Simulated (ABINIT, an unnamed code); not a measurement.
# Au (Gold): electron-phonon coupling, part 2 of 2

Aim: phonons of metallic Au (Gold) and how strongly they couple to the electrons.

ABINIT 10.8.3; DFT PBE, scalar-relativistic, plane waves, PseudoDojo norm-conserving pseudopotentials.

So far, electron-phonon coupling constant: step 10 (coupling on the Fermi surface) 0.210. Also logarithmic mean frequency weighted by the coupling (K): step 10 102. The relaxed cell has a = 4.155 Å (conventional setting).

The database entry behind the starting cell differs from later determinations by our own check (0.1 to 0.3 % short, probably kX units), so it need not match the best structure at ambient conditions.

## (11) Electron-phonon sums

The same sum with Gaussians of 0.14 eV shows how far λ hangs on the way of summing.

Contents of eph.abi:

```
# electron-phonon driver
optdriver 7
eph_task 1
getwfk_filepath "nscfo_WFK"
getddb_filepath "all_DDB"
getdvdb_filepath "all_DVDB"
ddb_ngqpt 6 6 6
eph_intmeth 1
eph_fsmear 0.005
eph_fsewin 0.15
symdynmat 0
dipdip 0
dipquad 0
quadquad 0
ph_ngqpt 18 18 18
ph_nqshift 1
ph_qshift 0.0 0.0 0.0
ph_intmeth 1
ph_smear 3.0 meV
ph_ndivsm 8
ph_nqpath 3
ph_qpath 
    0.0 0.0 0.0
    0.5 0.0 0.5
    0.625 0.25 0.625
prtphdos 0

# basis, mesh and filling
ecut 32.0
ngkpt 24 24 24
nshiftk 1
shiftk 0.0 0.0 0.0
istwfk *1
occopt 7
tsmear 0.01
nband 16
nstep 100
diemac 1000000.0
prtebands 0
prtgsr 0

# cell and atoms
acell 3*1.0 Angstrom
rprim 
    0.0 2.07764838 2.07764838
    2.07764838 0.0 2.07764838
    2.07764838 2.07764838 0.0
ntypat 1
znucl 79
natom 1
typat 1
xred 
    0.0 0.0 0.0
pp_dirpath "./pseudo"
pseudos "Au.upf"
```

Command:

```console
> OMP_NUM_THREADS=1 mpirun -n 16 abinit eph.abi > eph.log
```

Read from the output:

| Item | Value |
| --- | --- |
| electron-phonon coupling constant | 0.1706 |
| logarithmic mean frequency weighted by the coupling | 100.1 K |

Couplings of single modes at the solved wavevectors; frequencies and widths converted from Hartree. Mode couplings, the first 40 of 45 rows:

```
        q (fractions)  mode  frequency (cm⁻¹)  lambda  linewidth (GHz)
           0.1667 0 0     1              22.2  0.0964             0.16
           0.1667 0 0     2              22.2  0.0964             0.16
           0.1667 0 0     3              66.2  0.0474             0.71
           0.3333 0 0     1              43.7  0.0469             0.31
           0.3333 0 0     2              43.7  0.0469             0.31
           0.3333 0 0     3             116.8   0.052             2.43
              0.5 0 0     1              53.8  0.0586             0.58
              0.5 0 0     2              53.8  0.0586             0.58
              0.5 0 0     3             138.6  0.0664             4.38
      0.1667 0.1667 0     1              32.4  0.0526             0.19
      0.1667 0.1667 0     2              32.4  0.0526             0.19
      0.1667 0.1667 0     3              71.8  0.0914             1.62
      0.3333 0.1667 0     1              49.3   0.051             0.43
      0.3333 0.1667 0     2              49.3  0.0412             0.34
      0.3333 0.1667 0     3             107.8  0.0124              0.5
         0.5 0.1667 0     1              57.2  0.1124             1.26
         0.5 0.1667 0     2              66.8  0.0522              0.8
         0.5 0.1667 0     3             128.9  0.0196             1.12
     -0.3333 0.1667 0     1              50.2  0.0129             0.11
     -0.3333 0.1667 0     2              69.3  0.0789              1.3
     -0.3333 0.1667 0     3             122.9  0.0213              1.1
     -0.1667 0.1667 0     1              32.5  0.0137             0.05
     -0.1667 0.1667 0     2              48.5  0.0206             0.17
     -0.1667 0.1667 0     3              96.6  0.0586             1.88
      0.3333 0.3333 0     1              63.1  0.0382             0.52
      0.3333 0.3333 0     2              63.1  0.0382             0.52
      0.3333 0.3333 0     3             118.2  0.0515             2.47
         0.5 0.3333 0     1              69.5  0.0276             0.46
         0.5 0.3333 0     2              77.9  0.1904             3.97
         0.5 0.3333 0     3             124.8  0.0162             0.87
     -0.3333 0.3333 0     1              62.2  0.1019             1.36
     -0.3333 0.3333 0     2             104.1  0.0592             2.21
     -0.3333 0.3333 0     3             106.8  0.1175              4.6
            0.5 0.5 0     1              76.6  0.0359             0.72
            0.5 0.5 0     2              76.6  0.0359             0.72
            0.5 0.5 0     3             133.8  0.0021             0.13
    0.5 0.3333 0.1667     1              56.7  0.0702             0.78
    0.5 0.3333 0.1667     2              75.7  0.0743             1.46
    0.5 0.3333 0.1667     3             118.5  0.0278             1.34
-0.3333 0.3333 0.1667     1              63.2  0.0928             1.27
```

ω_log is not in the output file: it is worked out here from the mode couplings with the weights of the stars. The run also writes an interpolated α²F; it is smeared by 3 meV, which distorts soft spectra, and is not used here.

λ sums to 0.17 on the q mesh, where the acoustic modes at Γ count as zero, against 0.21 by tetrahedra; the strongest single coupling, 0.19, is that of mode 2 at q = (0.5 0.3333 0).

## (12) Electron-phonon sums

The same sum with Gaussians of 0.27 eV shows how far λ hangs on the way of summing.

Changes to eph.abi since step 11:

```diff
@@ -8,3 +8,3 @@
 eph_intmeth 1
-eph_fsmear 0.005
+eph_fsmear 0.01
 eph_fsewin 0.15
```

Numbers from this step:

| Quantity | Value |
| --- | --- |
| electron-phonon coupling constant | 0.1928 |

Couplings of single modes at the solved wavevectors; frequencies and widths converted from Hartree. Mode couplings, the first 40 of 45 rows:

```
        q (fractions)  mode  frequency (cm⁻¹)  lambda  linewidth (GHz)
           0.1667 0 0     1              22.2  0.0866             0.15
           0.1667 0 0     2              22.2  0.0866             0.15
           0.1667 0 0     3              66.2  0.0747             1.13
           0.3333 0 0     1              43.7  0.0452              0.3
           0.3333 0 0     2              43.7  0.0452              0.3
           0.3333 0 0     3             116.8   0.043             2.01
              0.5 0 0     1              53.8  0.0395             0.39
              0.5 0 0     2              53.8  0.0395             0.39
              0.5 0 0     3             138.6  0.0388             2.56
      0.1667 0.1667 0     1              32.4  0.0583             0.21
      0.1667 0.1667 0     2              32.4  0.0583             0.21
      0.1667 0.1667 0     3              71.8  0.0896             1.59
      0.3333 0.1667 0     1              49.3  0.0669             0.56
      0.3333 0.1667 0     2              49.3  0.0726             0.61
      0.3333 0.1667 0     3             107.8  0.0232             0.93
         0.5 0.1667 0     1              57.2  0.0903             1.01
         0.5 0.1667 0     2              66.8  0.0771             1.18
         0.5 0.1667 0     3             128.9  0.0296             1.69
     -0.3333 0.1667 0     1              50.2  0.0386             0.33
     -0.3333 0.1667 0     2              69.3  0.1167             1.93
     -0.3333 0.1667 0     3             122.9  0.0408             2.11
     -0.1667 0.1667 0     1              32.5  0.0233             0.08
     -0.1667 0.1667 0     2              48.5   0.032             0.26
     -0.1667 0.1667 0     3              96.6   0.042             1.35
      0.3333 0.3333 0     1              63.1  0.0441              0.6
      0.3333 0.3333 0     2              63.1  0.0441              0.6
      0.3333 0.3333 0     3             118.2  0.0316             1.52
         0.5 0.3333 0     1              69.5  0.0607             1.01
         0.5 0.3333 0     2              77.9  0.1234             2.57
         0.5 0.3333 0     3             124.8   0.032             1.71
     -0.3333 0.3333 0     1              62.2  0.0786             1.05
     -0.3333 0.3333 0     2             104.1  0.0536                2
     -0.3333 0.3333 0     3             106.8  0.0927             3.63
            0.5 0.5 0     1              76.6  0.0398              0.8
            0.5 0.5 0     2              76.6  0.0398              0.8
            0.5 0.5 0     3             133.8  0.0333             2.05
    0.5 0.3333 0.1667     1              56.7  0.0729             0.81
    0.5 0.3333 0.1667     2              75.7  0.0896             1.77
    0.5 0.3333 0.1667     3             118.5  0.0295             1.42
-0.3333 0.3333 0.1667     1              63.2  0.1143             1.57
```

ω_log is not in the output file: it is worked out here from the mode couplings with the weights of the stars. The run also writes an interpolated α²F; it is smeared by 3 meV, which distorts soft spectra, and is not used here.

λ sums to 0.19 on the q mesh, where the acoustic modes at Γ count as zero, against 0.21 by tetrahedra; the strongest single coupling, 0.13, is that of mode 1 at q = (-0.3333 0.5 0.1667).

## (13) The ways of summing compared

On a dense enough mesh, tetrahedra and narrow Gaussians give the same coupling.

λ by way of summing:

```
Fermi-surface sums  lambda (q mesh)  ω_log (K)
        tetrahedra           0.2099      102.1
 Gaussian 0.005 Ha           0.1706      100.1
  Gaussian 0.01 Ha           0.1928      100.1
```

An estimate of Tc was made after this but is left out, as negligible.

On the q mesh λ spans 0.17 to 0.21, so the value hangs on the way of summing and is not settled.

## (14) The same in the unnamed code

A second program on the same cell, potentials, cutoff and meshes tests the implementation of the phonon response, not its convergence. Its couplings are summed in its own way.

This step: DFT PBE, scalar-relativistic, plane waves, PseudoDojo norm-conserving pseudopotentials (unnamed code).

Contents of input.yaml:

```yaml
crystal:
  lattice:
    - [0.0, 2.0776483797, 2.0776483797]
    - [2.0776483797, 0.0, 2.0776483797]
    - [2.0776483797, 2.0776483797, 0.0]
  atoms:
    - { symbol: Au, position: [0.0, 0.0, 0.0] }
kpoints:
  mp_grid: { grid: [12, 12, 12] }
hamiltonian:
  xc: pbe
  pseudopotentials: { kind: nc, accuracy: standard }
scf:
  occupations: { method: gaussian, width: 0.27211 }
output:
  eigenvalues: true
basis:
  ecutwfc: 870.764
phonons:
  method: dfpt
  qmesh: [6, 6, 6]
  temperatures: { t_max: 1000, t_step: 50 }
  qpath:
    path:
      - [[0.0, 0.0, 0.0], [0.5, 0.0, 0.5], [0.625, 0.25, 0.625]]
      - [[0.375, 0.375, 0.75], [0.0, 0.0, 0.0], [0.5, 0.5, 0.5], [0.5, 0.25, 0.75], [0.5, 0.0, 0.5]]
    npoints: 10
  electrical_resistivity: { temperatures: [77, 300], mesh: [24, 24, 24] }
```

Command:

```console
> dft run input.yaml --threads 16 --pin off --max-ram 32768MiB --backend cpu --events-out ev --progress --plain --runs-dir out
```

The job ended after 3.1 min (16 threads; peak memory 7.1 GiB).

Read from the output:

- sum-rule residual before enforcement: 9.80e-5 eV/Å²
- mean frequency: 79.2 cm⁻¹
- Debye temperature (second moment): 158 K
- logarithmic mean frequency: 72.8 cm⁻¹
- electron-phonon coupling constant: 0.1967
- logarithmic mean frequency weighted by the coupling: 97.4 K
- lowest mode on the q mesh (acoustic ones at the zone centre apart): 22.17 cm⁻¹
- vibrational entropy at 300 K: 51.36 J/(mol atoms K)

The alpha^2 F by phonon energy; read off at these points:

phonon energy (meV), alpha^2 F and a bar:
```
     0.50      0.000 
     1.00      0.001 
     1.50      0.002 
     2.00      0.003 #
     2.50      0.005 #
     3.00      0.006 #
     3.50      0.008 ##
     4.00      0.011 ##
     4.50      0.014 ###
     5.00      0.019 ####
     5.50      0.025 #####
     6.00      0.035 #######
     6.50      0.055 ###########
     7.00      0.087 #################
     7.50      0.112 ######################
     8.00      0.139 ###########################
     8.50      0.153 ##############################
     9.00      0.156 ##############################
     9.50      0.085 ################
    10.00      0.080 ###############
    10.50      0.077 ###############
    11.00      0.073 ##############
    11.50      0.067 #############
    12.00      0.057 ###########
    12.50      0.046 #########
    13.00      0.011 ##
    13.50      0.033 ######
    14.00      0.063 ############
    14.50      0.113 ######################
    15.00      0.116 ######################
    15.24      0.117 #######################
    15.50      0.084 ################
    16.00      0.051 ##########
    16.50      0.023 ####
    17.00      0.004 #
```

## (15) Side by side: ABINIT PseudoDojo and the unnamed code, PseudoDojo

Worked out from the results:

- root-mean-square difference: 0.1 cm⁻¹
- largest difference: 0.15 cm⁻¹
- root-mean-square difference on the path: 0.1 cm⁻¹
- largest difference on the path: 0.1 cm⁻¹

The 12 of 45 modes that differ most. Frequencies side by side:

```
q (reciprocal lattice)  mode  ABINIT PseudoDojo (cm⁻¹)  unnamed, PseudoDojo (cm⁻¹)
            0.1667 0 0     1                     22.32                      22.17
            0.1667 0 0     2                     22.32                      22.17
            0.3333 0 0     1                     43.78                      43.68
            0.3333 0 0     2                     43.78                      43.68
       0.1667 0.1667 0     1                     32.51                       32.4
       0.1667 0.1667 0     2                     32.51                       32.4
       0.3333 0.1667 0     1                     49.35                      49.25
      -0.3333 0.1667 0     2                     69.36                      69.25
      -0.1667 0.1667 0     2                     48.52                      48.39
          0.5 0.3333 0     2                     77.93                      77.83
      -0.3333 0.3333 0     2                     104.2                      104.1
     0.5 0.3333 0.1667     1                     56.78                      56.67
```

The two runs side by side. Further quantities:

```
 quantity  ABINIT PseudoDojo  unnamed, PseudoDojo
        λ             0.2099               0.197
ω_log (K)              102.1                97.4
```

The interpolated bands of the two lie on top of each other.

At the solved wavevectors the largest difference (acoustic modes at Γ apart) is 0.1 % of the highest mode; λ differs by 6.5 %.

## (16) Outcome

- space group after relaxation: Fm-3m
- volume per atom: 17.9 Å³
- q mesh: 6×6×6
- lowest mode on the q mesh (acoustic ones at the zone centre apart): 22.3 cm⁻¹
- zero-point energy per atom: 14.7 meV
- heat capacity at 300 K: 24.6 J/(mol atoms K)
- vibrational entropy at 300 K: 51.3 J/(mol atoms K)
- electron-phonon coupling constant: 0.210
- logarithmic mean frequency weighted by the coupling: 102.1 K
- density of states at the Fermi level: 0.294 states/eV/cell
- imaginary modes on the q mesh: none
- largest difference from the unnamed code, PseudoDojo: 0.15 cm⁻¹

These meshes don't fix the electron-phonon coupling of Au (Gold): λ on the q mesh runs from 0.17 to 0.21 with the way of summing, weak coupling throughout. Au (Gold) is dynamically stable on the 6×6×6 mesh; its spectrum reaches 139 cm⁻¹. The base run prints -1.6 GPa, mostly the error of a finite basis; the relaxation, with a smoothed and higher cutoff, had brought the cell to rest. An error of this size shows a cutoff that is short for these files. λ is 0.21 by tetrahedra on the dense mesh and 0.20 by the unnamed code's sums without a broadening; neither is converged in the meshes. ABINIT PseudoDojo and the unnamed code, PseudoDojo agree to 0.15 cm⁻¹ (0.1 % of the highest mode compared) on all solved modes but the acoustic ones at Γ. These are harmonic frequencies at zero temperature: anharmonic shifts and linewidths and thermal expansion are left out. Spin-orbit coupling is left out, which can matter for the heavy elements here. In a metal the frequencies hang on the k mesh and the smearing, most of all near Kohn anomalies. The unnamed code warns that the cutoff lies 16 % under the one recommended for these files; agreement at one cutoff is not convergence.

[Host names and launcher messages were left out of these logs when they were recorded.]

[Logs are printed without paths, hosts, clocks, repeated set-up lines and the standing remarks that a program may print on its own settings, such as how far it seeks lower states.]

[Hosts, paths, dates, database ids (printed as entryN), source tags and the programs' standing remarks are cut or masked in the printed files.]
